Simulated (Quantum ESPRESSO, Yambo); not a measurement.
# A GW chain in Yambo: CaS (Oldhamite), part 3 of 3

Aim: the G0W0 gap of CaS (Oldhamite) on PBE, step by step.

Quantum ESPRESSO 7.5 and Yambo 5.3.0; PBE and many-body steps on it, plane waves. Known limits of the many-body steps: not at the basis limit; coarse k mesh.

So far. Step 3 (Bands along the symmetry lines): The gap is 2.353 eV, as in the run before at this level. Step 4 (Empty states on the mesh, 4×4×4 mesh, 112 bands): On this mesh the gap is 2.353 eV.

The database entry behind the starting cell differs from later determinations by our own check (0.1 to 0.3 % short, probably kX units), so it need not match the best structure at ambient conditions.

## (6) Screening and self-energy, 4×4×4 mesh, 112 bands, screening to 163.3 eV

Now the one-shot GW correction: screening in the RPA, then the self-energy of the levels asked for.

This step: G0W0 on PBE, plane waves, norm-conserving pseudopotentials.

File gw1.in:

```
HF_and_locXC
gw0
dyson
ppa
em1d
rim_cut
RandQpts= 1000000
RandGvec= 1 RL
EXXRLvcs= 56 Ry
VXCRLvcs= 224 Ry
Chimod= "HARTREE"
% BndsRnXp
 1 | 112 |
%
NGsBlkXp= 12 Ry
% LongDrXp
 1 | 1 | 1 |
%
% GbndRnge
 1 | 112 |
%
DysSolver= "n"
ExtendOut
PPAPntXp= 27.21138 eV
% QPkrange
 1 | 1 | 7 | 10 |
 7 | 7 | 7 | 10 |
%
```

Started as:

```sh
OMP_NUM_THREADS=1 mpirun -n 4 yambo -F gw1.in -J gw1 -C gw1 > gw1.log
```

Output:

```text
 Yambo, version 5.3.0

 [02] CORE Variables Setup
 =========================

  [... cell, symmetries and grids as in the set-up ...]

  [02.05] Energies & Occupations
  ==============================

  [X] === General ===
  [X] Electronic Temperature                        :  0.000000  0.000000 [eV K]
  [X] Bosonic    Temperature                        :  0.000000  0.000000 [eV K]
  [X] Finite Temperature mode                       : no
  [X] El. density                                   :  0.34814E+24 [cm-3]
  [X] Fermi Level                                   :  6.089354 [eV]

  [X] === Gaps and Widths ===
  [X] Conduction Band Min                           :  2.353334 [eV]
  [X] Valence Band Max                              :  0.000000 [eV]
  [X] Filled Bands                                  :   8
  [X] Empty Bands                                   :    9  112
  [X] Direct Gap                                    :  3.162367 [eV]
  [X] Direct Gap localized at k                     :   7
  [X] Indirect Gap                                  :  2.353334 [eV]
  [X] Indirect Gap between kpts                     :   1   7
  [X] Last valence band width                       :  1.553289 [eV]
  [X] 1st conduction band width                     :  2.871780 [eV]

 [03] Transferred momenta grid and indexing
 ==========================================

 IBZ Q-points                                      :   8
 BZ  Q-points                                      :   64

 K/Q-points units:
 rlu = crystal or reduced units; cc = cartesian coordinates; iku = interal k-units

 Q [1]          [rlu]:  0.000000  0.000000  0.000000
 Q [2]          [rlu]: -0.43180E-17 -0.43180E-17  0.25000
 Q [3]          [rlu]:  0.86360E-17  0.86360E-17 -0.50000
 Q [4]          [rlu]:  0.55933E-16  0.25000      0.25000
 Q [5]          [rlu]:  0.31078E-16  0.25000      0.50000
 Q [6]          [rlu]:  0.36392E-16  0.25000     -0.25000
 Q [7]          [rlu]: -0.11187E-15 -0.50000     -0.50000
 Q [8]          [rlu]:  0.250000 -0.500000 -0.250000

 [04] Coloumb potential Random Integration (RIM)
 ===============================================

  [04.01] RIM initialization
  ==========================

  * Diagonal components only detected *

  8 x (sBL volume)        :  0.099975 [a.u.]
  sBZ random points       :  1000000
  Points outside the sBZ  :   7987327
  RL volume               :  0.799802 [a.u.]
  Integrated volume       :  0.801071 [a.u.]

  [04.02] RIM integrals
  =====================

  Gamma point sphere radius             :  0.084188 [a.u.]
  Points outside the sphere             :   799513
  [Int_sBZ(q=0) 1/q^2]*(Vol_sBZ)^(-1/3) =:  7.764325
                                 should be <:  7.795600

  Summary of Coulomb integrals for non-metallic bands |Q|[au] RIM/Bare

  Q [1] 0.100000E-4 0.995988 * Q [2] 0.253206 1.066027
  Q [4] 0.292378 1.065367 * Q [6] 0.413484 1.027704
  Q [5] 0.484853 1.020621 * Q [3] 0.506413 1.018189
  Q [7] 0.584755 1.014680 * Q [8] 0.653776 1.011664

 [05] Dipoles
 ============

  [05.01] Setup: observables and procedures
  =========================================

 [06] Dynamic Dielectric Matrix (PPA)
 ====================================

 [WR./gw1//ndb.pp]---------------------------------------------------------------
  Brillouin Zone Q/K grids (IBZ/BZ)                :    8   64    8   64
  RL vectors                                       :  2733 [WF]
  Coulomb cutoff potential                         : none
  Electronic Temperature                           :  0.000000 [K]
  Bosonic    Temperature                           :  0.000000 [K]
  PPA    diel. fun.  energies                      : Perdew, Burke & Ernzerhof(X)+Perdew, Burke & Ernzerhof(C)
  wavefunctions                                    : Perdew, Burke & Ernzerhof(X)+Perdew, Burke & Ernzerhof(C)
  Global Gauge                                     : length
  X matrix size                                    :  259
  X band range                                     :    1  112
  X e/h energy range                               : -1.000000 -1.000000 [eV]
  X Time ordering                                  : R
  X Hxc Kernel                                     : HARTREE
  X Drude frequency                                :  0.000000  0.000000
  X poles                                          :  100.0000 [o/o]
  RL vectors in the sum                            :  2733
  [r,Vnl] included                                 : yes
  Field direction                                  :  0.577350E-5  0.577350E-5  0.577350E-5
  BZ energy Double Grid                            : no
  BZ energy DbGd points                            : 0
  BZ Q point size factor                           : -1.000000
  X Optical Averaged directions                    : none

 [07] Local Exchange-Correlation + Non-Local Fock
 ================================================

 [VXC] Plane waves :  17477
 [EXS] Plane waves :  2229

 QP @ state[ 1 ] K range:  1  1
 QP @ state[ 1 ] b range:   7  10
 QP @ state[ 2 ] K range:   7   7
 QP @ state[ 2 ] b range:   7  10

 [xc] Functional : Perdew, Burke & Ernzerhof(X)+Perdew, Burke & Ernzerhof(C)
 [xc] LIBXC used to calculate xc functional
  PP Number of Atomic Species                      :  2
  NLCC RL compoments                               :  17477
  PP Number of Atomic Species                      :  2
  NLCC RL compoments                               :  17477

 [xc] E_xc :  -7.463491 [Ha]
      E_xc :  -14.92698 [Ry]

  Local XC kind (lXC) : Perdew, Burke & Ernzerhof(X)+Perdew, Burke & Ernzerhof(C)
  Non-Local XC kind (nlXC) : Hartree-Fock

  Corrections @ K [1] :  [eV]
 <7|nlXC|7> = -16.10278 -0.22024E-17 <7|lXC|7> = -13.12456 -0.37763E-15
 <8|nlXC|8> = -16.10282 -0.57825E-17 <8|lXC|8> = -13.12456  0.000000
 <9|nlXC|9> = -6.219836  0.17466E-17 <9|lXC|9> = -12.19887  0.000000
 <10|nlXC|10> = -6.220115  0.12296E-17 <10|lXC|10> = -12.19887  0.000000

  Corrections @ K [7] :  [eV]
 <7|nlXC|7> = -15.99154 -0.19988E-16 <7|lXC|7> = -12.64876  0.000000
 <8|nlXC|8> = -15.99164 -0.13887E-16 <8|lXC|8> = -12.64876 -0.37763E-15
 <9|nlXC|9> = -5.458618  0.89973E-18 <9|lXC|9> = -10.19978  0.000000
 <10|nlXC|10> = -8.160664  0.15935E-17 <10|lXC|10> = -15.05940  0.37763E-15

 [08] Dyson equation: Newton solver
 ==================================

  [08.01] G0W0 (W PPA)
  ====================

  [  GW  ] Bands range     :    1  112
  [GW/PPA] G damping       :  0.100000 [eV]

  QP @ state[ 1 ] K range:  1  1
  QP @ state[ 1 ] b range:   7  10
  QP @ state[ 2 ] K range:   7   7
  QP @ state[ 2 ] b range:   7  10

   Sc/G bands                                       :    1  112
   Sc/G damping                                     :  0.100000 ev
   Sc bands terminator                              : no
   Sx RL components                                 :  2229

   QP @ state[ 1 ] K range                          :  1  1
   QP @ state[ 1 ] b range                          :   7  10
   QP @ state[ 2 ] K range                          :   7   7
   QP @ state[ 2 ] b range                          :   7  10
   GF energies kind                                 : Perdew, Burke & Ernzerhof(X)+Perdew, Burke & Ernzerhof(C)
   GF WF`s kind                                     : Perdew, Burke & Ernzerhof(X)+Perdew, Burke & Ernzerhof(C)
   Xs energies kind                                 : Perdew, Burke & Ernzerhof(X)+Perdew, Burke & Ernzerhof(C)
   Xs WF`s kind                                     : Perdew, Burke & Ernzerhof(X)+Perdew, Burke & Ernzerhof(C)

 [11] Game Over & Game summary
```

This step gave:

| Property | Result |
| --- | --- |
| G0W0 gap on the points computed | 4.236 eV |
| starting gap on the mesh | 2.353 eV |
| k of the valence top | 0, 0, 0 |
| k of the conduction bottom | 0, -0.5, -0.5 |
| least direct G0W0 gap on the computed points | 5.143 eV |
| Z at the valence top | 0.7895 |
| Z at the conduction bottom | 0.8250 |

The gap on the mesh goes from 2.35 eV to 4.24 eV, a correction of +1.88 eV.

Limits: finite bands, cutoff and mesh; coarse k mesh. v1 is the top filled band, c1 the lowest empty one. The levels before and after the correction (eV, zero at the valence-band top of each column):

```csv
,conduction bottom,valence top
Kohn-Sham,2.35,0.00
G0W0,4.24,0.00
```

```
                         level  energy (eV)
Kohn-Sham              Γ v2-v1        0.000
Kohn-Sham              Γ c1-c2        4.163
Kohn-Sham  (0 -0.5 -0.5) v2-v1       -0.809
Kohn-Sham     (0 -0.5 -0.5) c1        2.353
Kohn-Sham     (0 -0.5 -0.5) c2        5.600
     G0W0              Γ v2-v1        0.000
     G0W0              Γ c1-c2        6.570
     G0W0  (0 -0.5 -0.5) v2-v1       -0.907
     G0W0     (0 -0.5 -0.5) c1        4.236
     G0W0     (0 -0.5 -0.5) c2        8.589
```

## (7) Where the time went

Times are wall times on the hardware named with each run, good to a factor of about two.

```csv
step,time,memory (GiB)
ground state,5.3 s,0.27
bands along the symmetry lines,5.4 s,0.23
empty states on the mesh,5.6 s,0.3
```

## (8) Outcome

| Quantity | Value |
| --- | --- |
| PBE gap | 2.35 eV, indirect |
| G0W0 gap on the mesh | 4.24 eV |
| GW settings | 4×4×4 mesh, 112 bands, screening to 163.3 eV, Godby-Needs plasmon pole |
| known limits | not at the basis limit; coarse k mesh |

**Reading.** G0W0 moves the gap on the mesh from 2.35 eV to 4.24 eV (+1.88 eV), with Z of 0.79 and 0.83 at the edges. Only 2 of the mesh's irreducible points were corrected, so a valley elsewhere could overtake. The dearest step here is «screening and self-energy». Bands and cutoff are finite, so the gap is not at the basis limit. The miss can reach some tenths of an eV and take either sign; the mesh is an error of its own. In the G0W0 run levels were corrected at 2 k points alone, so a gap called «on the mesh» is the least over those, and an edge elsewhere would be missed. The 4×4×4 mesh is coarse for this cell, which bears on the long-range parts of exchange and screening.

[Paths, hosts, dates, memory and timing lines, banners, echoed tables and standing remarks are left out of the program output.]

[Logs are printed without paths, hosts, clocks, repeated set-up lines and the standing remarks that a program may print on its own settings, such as how far it seeks lower states.]

[Runs of the session that timed out or met a known fault of the program may be left out.]

[Hosts, paths, dates, database ids (printed as entryN), source tags and the programs' standing remarks are cut or masked in the printed files.]
